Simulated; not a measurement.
## SiNi (Pnma): mode 8 Ag against volume, fitted and tested on a withheld row

System: SiNi (Pnma), 4 Si and 4 Ni in the cell. From the study “Phonons of SiNi (Pnma) against volume”.

Method: DFT LDA, scalar-relativistic, plane waves, PAW; PAW set soft_1. Settings shared by all rows: cutoff 420 eV. These are harmonic frequencies at zero temperature: anharmonic shifts, linewidths and thermal expansion are left out. The runs are without spin polarisation, although Ni often carries a moment. The PAW files were made for PBE; the program adapts parts of them to the functional of the run, but their partial waves stay those of PBE, an approximation that was not tested in this session. Only the zone centre was solved, so an instability at another wavevector cannot show here.

Each mode is tracked from rest by its pattern, and modes that stay within 0.3 cm⁻¹ of each other stand once; the 10 lowest of 21 levels; shape and atoms are relaxed in each cell where symmetry leaves them free; all runs use 8×12×8 k points and Methfessel-Paxton smearing of 0.2 eV.

The table, with one value held back:

```
volume (Å³/atom)  mode 8 Ag (cm⁻¹)
          10.365            236.34
          10.595            232.43
          10.825            227.63
          11.056            222.09
          11.286            216.21
          11.401            213.21
          11.516            210.19
          11.747                 ?
          11.977            198.05
          12.207            191.99
```

Q: Fit the rows given and predict the mode 8 Ag at volume = 11.747 Å³/atom.

**Law.** A mode obeys ln ω = const − γ ln V where its Grüneisen parameter γ is constant; over this range γ drifts, so a cubic in u = ln(V/11.401) is fitted. In symbols, ln ω = c0 + c1 u + c2 u² + c3 u³, with mode 8 Ag in cm⁻¹.

**Fit.** Least squares on 9 rows gives c0 = 5.3624, c1 = -1.4115, c2 = -2.4939 and c3 = 10.2459.

```
volume (Å³/atom)    ln ω  computed      fit  computed − fit
          10.365  5.4653    236.34  236.365          -0.025
          10.595  5.4486    232.43  232.396           0.034
          10.825  5.4277    227.63  227.567           0.063
          11.056  5.4031    222.09  222.098          -0.008
          11.286  5.3763    216.21  216.252          -0.042
          11.401  5.3623    213.21  213.236          -0.026
          11.516  5.3480    210.19  210.186           0.004
          11.977  5.2885    198.05  197.947           0.103
          12.207  5.2574    191.99  192.022          -0.032
```

At u = 0 the slope gives γ = −c1 = 1.41, and γ changes by −2 c2 = 4.99 per unit of ln V.

**Prediction.** At volume = 11.747 Å³/atom, the fit gives ln ω = 5.3182, so the law predicts 204.026 cm⁻¹. The computed value is 204.12 cm⁻¹, 0.094 above the prediction (under 0.1 % of it). The row lies between fitted rows, so this is an interpolation.

Wall times in the study that this comes from, which may hold more runs than are used here (LDA, SiNi, 8 atoms, cutoff 420 eV), all on 8 threads of Arm Neoverse V2, shared host:

| run | k-mesh | runs | wall time |
| --- | --- | --- | --- |
| cell relaxation | 4×6×4 | 1 | 5.8 s |
| cell relaxation | 8×12×8 | 11 | 24 to 61 s each |
| DFPT phonons | 8×12×8 | 10 | 2 to 2.4 min each |

[Logs are printed without paths, hosts, clocks, repeated set-up lines and the standing remarks that a program may print on its own settings, such as how far it seeks lower states.]

[Hosts, paths, dates, database ids (printed as entryN), source tags and the programs' standing remarks are cut or masked in the printed files.]
